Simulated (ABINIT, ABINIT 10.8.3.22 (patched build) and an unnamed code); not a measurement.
**Excitons of Diamond (Fd-3m, 2 atoms a cell) on ever denser meshes**

Aim: the absorption spectrum of Diamond (Fd-3m, 2 atoms a cell) with electron-hole interaction, and what each part of the kernel does.

Calculated with ABINIT 10.8.3.22 (patched build) and the unnamed code; LDA and many-body steps on it, plane waves.

Most raw output is cut from this account.

## 1. The starting structure

It takes space group Fd-3m (No. 227, cubic). Conventional cell: a = 3.567 Å, b = 3.567 Å, c = 3.567 Å, α = 90.00°, β = 90.00°, γ = 90.00°. C has 4 C at 1.54 Å nearest.

The cell and positions come from the Crystallography Open Database and are kept as given unless a step says otherwise.

## 2. Empty states on the mesh, 6×6×6 mesh, 29 bands

This step: ABINIT 10.8.3.22 (patched build); DFT, LDA, plane waves, norm-conserving pseudopotentials.

The sums over transitions need many empty states on a uniform mesh; this step solves for them.

run.abi reads:

```
acell 3*1.0 Angstrom
rprim 
  -0.000000000000 1.783370000000 1.783370000000
  1.783370000000 -0.000000000000 1.783370000000
  1.783370000000 1.783370000000 0.000000000000
ntypat 1
znucl 6
natom 2
typat 1 1
xred 
  -0.000000000000 0.000000000000 0.000000000000
  0.250000000000 0.250000000000 0.250000000000
pp_dirpath "pseudos"
pseudos "C.upf"
ecut 37
ngkpt 6 6 6
nshiftk 1
shiftk 0 0 0
kptopt 1
chksymbreak 0
iscf -2
irdden 1
istwfk *1
nband 29
nbdbuf 4
tolwfr 1e-09
nstep 60
prtvol 0
indata_prefix "in"
outdata_prefix "out"
tmpdata_prefix "tmp"
```

Started as:

```sh
> abinit run.abi > log
```

Numbers from this step:

| Property | Result |
| --- | --- |
| gap | 4.162 eV |
| k of the valence top | 0, 0, 0 |
| k of the conduction bottom | 0.3333, 0.3333, 0 |
| least direct gap | 5.561 eV |
| k points computed | 16 |
| lowest point of the top converged band, above the valence top | 67.3667 eV |

On this mesh the gap is 4.162 eV.

The density comes from a self-consistent run that is not shown.

## 3. Screening, 6×6×6 mesh, 25 bands, screening to 119.7 eV

The RPA dielectric matrix is built and inverted for each q.

This step: RPA screening on LDA, plane waves, norm-conserving pseudopotentials.

run.abi, as its differences from that of step 2:

```diff
@@ -20,10 +20,11 @@
 chksymbreak 0
-iscf -2
-irdden 1
 istwfk *1
-nband 29
-nbdbuf 4
-tolwfr 1e-09
-nstep 60
-prtvol 0
+occopt 1
+irdwfk 1
+optdriver 3
+nband 25
+ecuteps 4.4
+inclvkb 2
+awtr 1
+symchi 1
 indata_prefix "in"
```

Started as:

```sh
> abinit run.abi > log
```

This step gave:

```
ε∞ with local fields, on this mesh, along the program's q direction : 5.973
the same without local fields                                       : 6.221
plasma frequency                                                    : 31.18 eV
plane waves in the screening matrix                                 : 27
```

Local fields lower ε∞ by 4 %. On a Γ-centred mesh this coarse the value itself is usually too large, while a short band sum pulls it down.

## 4. Self-energy, 6×6×6 mesh, 25 bands, screening to 119.7 eV

The self-energy is evaluated for the states that the input lists, and the levels follow from it, in one-shot runs by the linearised quasiparticle equation.

This step: G0W0 on LDA, plane waves, norm-conserving pseudopotentials.

run.abi, as its differences from that of step 3:

```diff
@@ -23,8 +23,17 @@
 irdwfk 1
-optdriver 3
+optdriver 4
 nband 25
+gwcalctyp 0
+ecutsigx 37
+symsigma 1
+nkptgw 2
+kptgw 
+  0.0000000000 0.0000000000 0.0000000000
+  0.3333333333 0.3333333333 0.0000000000
+bdgw 
+  2 7
+  3 6
 ecuteps 4.4
-inclvkb 2
-awtr 1
-symchi 1
+irdscr 1
+ppmodel 1
 indata_prefix "in"
```

Started as:

```sh
> abinit run.abi > log
```

Numbers from this step:

| Quantity | Value |
| --- | --- |
| G0W0 gap on the points computed | 5.388 eV |
| starting gap on the mesh | 4.162 eV |
| k of the valence top | 0, 0, 0 |
| k of the conduction bottom | 0.3333, 0.3333, 0 |
| least direct G0W0 gap on the computed points | 7.195 eV |

The gap on the mesh goes from 4.16 eV to 5.39 eV, a correction of +1.23 eV.

The gap opens by 1.226 eV; the next steps shift the empty bands rigidly by 1.226 eV. The least direct G0W0 gap is 7.195 eV, so this shift leaves the direct transitions −0.41 eV off.

## 5. Excitons

Optical absorption needs the electron-hole interaction, solved here in a basis of vertical transitions on the mesh.

This step: Bethe-Salpeter equation on LDA with a scissors shift, plane waves, norm-conserving pseudopotentials.

run.abi, as its differences from that of step 4:

```diff
@@ -23,17 +23,17 @@
 irdwfk 1
-optdriver 4
-nband 25
-gwcalctyp 0
-ecutsigx 37
-symsigma 1
-nkptgw 2
-kptgw 
-  0.0000000000 0.0000000000 0.0000000000
-  0.3333333333 0.3333333333 0.0000000000
-bdgw 
-  2 7
-  3 6
-ecuteps 4.4
+optdriver 99
+bs_calctype 1
+mbpt_sciss 1.226 eV
+bs_loband 2
+nband 7
+bs_exchange_term 1
+bs_coulomb_term 11
+bs_coupling 0
+bs_algorithm 1
+bs_freq_mesh 0 13 0.1 eV
+zcut 0.15 eV
+ecuteps 4
+ecutwfn 18.5
+inclvkb 2
 irdscr 1
-ppmodel 1
 indata_prefix "in"
```

Started as:

```sh
> abinit run.abi > log
```

Numbers from this step:

- direct gap of the transition levels: 6.787 eV
- transitions in the window: 1944
- first strong exciton (over a fiftieth of the strongest listed): 6.264 eV
- lowest state: 6.264 eV
- binding of the lowest state below the direct gap: 0.5233 eV
- Coulomb term of one mesh cell: 0.5079 eV

The binding is 1.0 times the screened Coulomb term of one mesh cell (0.51 eV), so it is not shown settled.

The lowest state lies at 6.264 eV, 0.523 eV under the direct gap.

Lines within 3 meV are set at the lowest of them, and the highest group, which the list may cut short, is left out. Lines of the exciton spectrum (strongest = 100):

```
position (eV)  lines merged  oscillator strength, relative
        6.264             6                            100
        6.276             2                            0.0
        6.312             1                            0.0
        7.800             2                            0.0
        7.811             3                            0.0
        7.859             1                            0.0
```

The ε₂ has structure finer than the step of the table below, so its rows give means over 0.5 eV, whole bins alone (the curve runs from 0 to 13 eV). Peaks (eV: height): BSE 6.30: 8.61, 8.20: 20.0, 10.10: 19.1, 10.50: 22.5, 11.50: 29.5; no electron-hole interaction 9.10: 10.1, 11.10: 16.2, 12.30: 47.2; Kohn-Sham, no shift 7.90: 10.7, 9.90: 15.9, 11.00: 49.3.

Mean over the three Cartesian directions of q; broadening 0.15 eV; transition window only. Limits: finite bands, cutoff and mesh; coarse k mesh; exciton not shown settled in the k mesh. Table of ε₂ by photon energy; means over each step:

```
photon energy (eV)      BSE  no electron-hole interaction  Kohn-Sham, no shift
               0.5  0.00812                       0.00524              0.00780
               1.0   0.0166                        0.0106               0.0159
               1.5   0.0258                        0.0164               0.0248
               2.0   0.0362                        0.0227               0.0351
               2.5   0.0485                        0.0299               0.0477
               3.0   0.0639                        0.0384               0.0640
               3.5   0.0843                        0.0488               0.0875
               4.0    0.113                        0.0624                0.126
               4.5    0.160                        0.0814                0.213
               5.0    0.252                         0.111                0.597
               5.5    0.537                         0.168                 3.50
               6.0     3.41                         0.336                 1.08
               6.5     3.90                          1.98                0.590
               7.0     1.02                          2.68                 1.32
               7.5     1.74                         0.611                 6.05
               8.0     11.2                         0.786                 7.33
               8.5     11.7                          3.82                 4.65
               9.0     6.47                          7.83                 4.07
               9.5     6.73                          5.52                 8.32
              10.0     13.5                          3.85                 12.1
              10.5     17.9                          5.86                 12.1
              11.0     14.4                          12.2                 35.2
              11.5     24.1                          9.34                 9.61
              12.0     6.66                          26.0                 4.34
              12.5     2.55                          23.3                 4.63
```

## 6. Triplet (no exchange term)

run.abi, as its differences from that of step 5:

```diff
@@ -28,3 +28,3 @@
 nband 7
-bs_exchange_term 1
+bs_exchange_term 0
 bs_coulomb_term 11
@@ -32,3 +32,3 @@
 bs_algorithm 1
-bs_freq_mesh 0 13 0.1 eV
+bs_freq_mesh 0 11 0.1 eV
 zcut 0.15 eV
```

Started as:

```sh
> abinit run.abi > log
```

The lowest triplet lies at 6.249 eV; without spin-orbit coupling triplets are dark, so no spectrum is read.

## 7. Beyond Tamm-Dancoff

run.abi, as its differences from that of step 6:

```diff
@@ -26,7 +26,7 @@
 mbpt_sciss 1.226 eV
-bs_loband 2
-nband 7
-bs_exchange_term 0
+bs_loband 3
+nband 6
+bs_exchange_term 1
 bs_coulomb_term 11
-bs_coupling 0
+bs_coupling 1
 bs_algorithm 1
```

Started as:

```sh
> abinit run.abi > log
```

This step gave:

```
direct gap of the transition levels              : 6.787 eV
transitions in the window                        : 864
lowest state                                     : 6.27 eV
binding of the lowest state below the direct gap : 0.5169 eV
Coulomb term of one mesh cell                    : 0.5079 eV
```

The binding is 1.0 times the screened Coulomb term of one mesh cell (0.51 eV), so it is not shown settled.

The lowest state lies at 6.270 eV, 0.517 eV under the direct gap.

## 8. RPA with local fields (no direct term)

run.abi, as its differences from that of step 7:

```diff
@@ -26,9 +26,9 @@
 mbpt_sciss 1.226 eV
-bs_loband 3
-nband 6
+bs_loband 2
+nband 7
 bs_exchange_term 1
-bs_coulomb_term 11
-bs_coupling 1
-bs_algorithm 1
-bs_freq_mesh 0 11 0.1 eV
+bs_coulomb_term 0
+bs_coupling 0
+bs_algorithm 2
+bs_freq_mesh 0 13 0.1 eV
 zcut 0.15 eV
@@ -38,2 +38,4 @@
 irdscr 1
+bs_haydock_niter 300
+bs_haydock_tol -0.02 0
 indata_prefix "in"
```

Started as:

```sh
> abinit run.abi > log
```

Numbers from this step:

| Property | Result |
| --- | --- |
| direct gap of the transition levels | 6.787 eV |
| transitions in the window | 1944 |

The ε₂ has structure finer than the step of the table below, so its rows give means over 0.25 eV, whole bins alone (the curve runs from 0 to 13 eV). Peaks (eV: height): BSE 9.200: 9.67, 11.100: 14.7, 12.300: 50.2; no electron-hole interaction 9.100: 10.1, 11.100: 16.2, 12.300: 47.2; Kohn-Sham, no shift 7.900: 10.7, 9.900: 15.9, 11.000: 49.3.

Mean over the three Cartesian directions of q; broadening 0.15 eV; transition window only. Limits: finite bands, cutoff and mesh; coarse k mesh. ε₂ against photon energy; means over each step:

```
photon energy (eV)      BSE  no electron-hole interaction  Kohn-Sham, no shift
              0.25   0.0025                        0.0026              0.00385
              0.50  0.00501                       0.00523              0.00779
              0.75  0.00758                       0.00790               0.0118
              1.00   0.0102                        0.0106               0.0159
              1.25   0.0129                        0.0134               0.0202
              1.50   0.0157                        0.0164               0.0248
              1.75   0.0186                        0.0195               0.0297
              2.00   0.0217                        0.0227               0.0351
              2.25   0.0250                        0.0261               0.0410
              2.50   0.0286                        0.0298               0.0476
              2.75   0.0325                        0.0339               0.0551
              3.00   0.0367                        0.0383               0.0638
              3.25   0.0414                        0.0432               0.0742
              3.50   0.0466                        0.0487               0.0871
              3.75   0.0526                        0.0550                0.103
              4.00   0.0595                        0.0623                0.125
              4.25   0.0676                        0.0708                0.157
              4.50   0.0774                        0.0811                0.207
              4.75   0.0896                        0.0938                0.301
              5.00    0.105                         0.110                0.530
              5.25    0.126                         0.133                 1.40
              5.50    0.157                         0.165                 4.29
              5.75    0.208                         0.218                 2.75
              6.00    0.304                         0.319                0.911
              6.25    0.541                         0.570                0.585
              6.50     1.51                          1.60                0.571
              6.75     4.28                          4.47                0.717
              7.00     2.36                          2.43                 1.18
              7.25    0.816                         0.848                 3.02
              7.50    0.551                         0.580                 6.94
              7.75    0.545                         0.580                 7.30
              8.00    0.695                         0.747                 8.20
              8.25     1.16                          1.25                 4.97
              8.50     3.10                          3.40                 5.09
              8.75     6.43                          7.00                 3.38
              9.00     6.77                          7.57                 4.27
              9.25     7.60                          7.80                 5.07
              9.50     4.85                          5.03                 8.56
              9.75     4.69                          4.89                 12.1
             10.00     3.11                          3.44                 13.2
             10.25     3.79                          4.27                 7.88
             10.50     4.74                          5.39                 11.8
             10.75     7.78                          8.70                 21.5
             11.00     11.4                          12.7                 42.4
             11.25     11.8                          12.7                 23.5
             11.50     6.99                          7.85                 8.10
             11.75     10.4                          12.4                 5.19
             12.00     19.1                          23.4                 4.32
             12.25     41.3                          42.7                 4.04
             12.50     25.8                          21.1                 5.36
             12.75     8.87                          7.47                 3.20
```

## 9. Dielectric constant by perturbation theory

This step: unnamed code; DFT, LDA, linear response to an electric field, plane waves, PAW.

ε∞ sets how strongly the crystal screens. Perturbation theory gives it with local fields and without a sum over empty bands.

input.yaml reads:

```yaml
crystal:
  lattice:
    - [0.0, 1.78337, 1.78337]
    - [1.78337, 0.0, 1.78337]
    - [1.78337, 1.78337, 0.0]
  atoms:
    - { symbol: C, position: [0.0, 0.0, 0.0] }
    - { symbol: C, position: [0.25, 0.25, 0.25] }
kpoints:
  mp_grid: { grid: [10, 10, 10] }
hamiltonian:
  xc: lda
scf:
  occupations: { method: fixed }
dielectric: {}
```

Started as:

```sh
> dft run input.yaml --threads 1 --pin off --max-ram 1382MiB --backend cpu --events-out ev --progress --plain --runs-dir out
```

It took 13 s on 1 thread; peak memory 0.33 GiB.

The field response gives a mean ε∞ of 5.81, which the model screening below takes as its input.

## 10. Model screening

This step: ABINIT 10.8.3.22 (patched build); Bethe-Salpeter equation on LDA with a scissors shift, plane waves, norm-conserving pseudopotentials.

run.abi, as its differences from that of step 8:

```diff
@@ -29,3 +29,3 @@
 bs_exchange_term 1
-bs_coulomb_term 0
+bs_coulomb_term 21
 bs_coupling 0
@@ -37,3 +37,4 @@
 inclvkb 2
-irdscr 1
+mdf_epsinf 5.81
+irdden 1
 bs_haydock_niter 300
```

Started as:

```sh
> abinit run.abi > log
```

This step gave:

| Quantity | Value |
| --- | --- |
| direct gap of the transition levels | 6.787 eV |
| transitions in the window | 1944 |
| Coulomb term of one mesh cell | 0.5223 eV |

## 11. Empty states on the mesh, 8×8×8 mesh, 18 bands

This step: DFT, LDA, plane waves, norm-conserving pseudopotentials.

run.abi reads:

```
acell 3*1.0 Angstrom
rprim 
  -0.000000000000 1.783370000000 1.783370000000
  1.783370000000 -0.000000000000 1.783370000000
  1.783370000000 1.783370000000 0.000000000000
ntypat 1
znucl 6
natom 2
typat 1 1
xred 
  -0.000000000000 0.000000000000 0.000000000000
  0.250000000000 0.250000000000 0.250000000000
pp_dirpath "pseudos"
pseudos "C.upf"
ecut 37
ngkpt 8 8 8
nshiftk 1
shiftk 0.11 0.21 0.31
kptopt 3
chksymbreak 0
iscf -2
irdden 1
istwfk *1
nband 18
nbdbuf 4
tolwfr 1e-09
nstep 60
prtvol 0
indata_prefix "in"
outdata_prefix "out"
tmpdata_prefix "tmp"
```

Started as:

```sh
> abinit run.abi > log
```

Numbers from this step:

| Quantity | Value |
| --- | --- |
| gap | 4.204 eV |
| k of the valence top | 0.0138, 0.0263, 0.0388 |
| k of the conduction bottom | 0.0138, -0.3487, -0.3362 |
| least direct gap | 5.600 eV |
| k points computed | 512 |
| lowest point of the top converged band, above the valence top | 28.78 eV |

On this mesh the gap is 4.204 eV.

[end of part 1 of 2]

[Paths, hosts, dates, memory and timing lines, banners, echoed tables and standing remarks are left out of the program output.]

[Logs are printed without paths, hosts, clocks, repeated set-up lines and the standing remarks that a program may print on its own settings, such as how far it seeks lower states.]

[Runs of the session that timed out or met a known fault of the program may be left out.]

[Hosts, paths, dates, database ids (printed as entryN), source tags and the programs' standing remarks are cut or masked in the printed files.]

[G0W0 gaps are taken among the corrected bands and points alone; a level outside them can change the order at an edge.]

[Where the unnamed code stands beside ABINIT at settings called matched, ABINIT's density can come from a denser mesh and the files from another edition; pairs whose starting gaps differed by over 0.03 eV were left out, so agreement reads better than it is.]
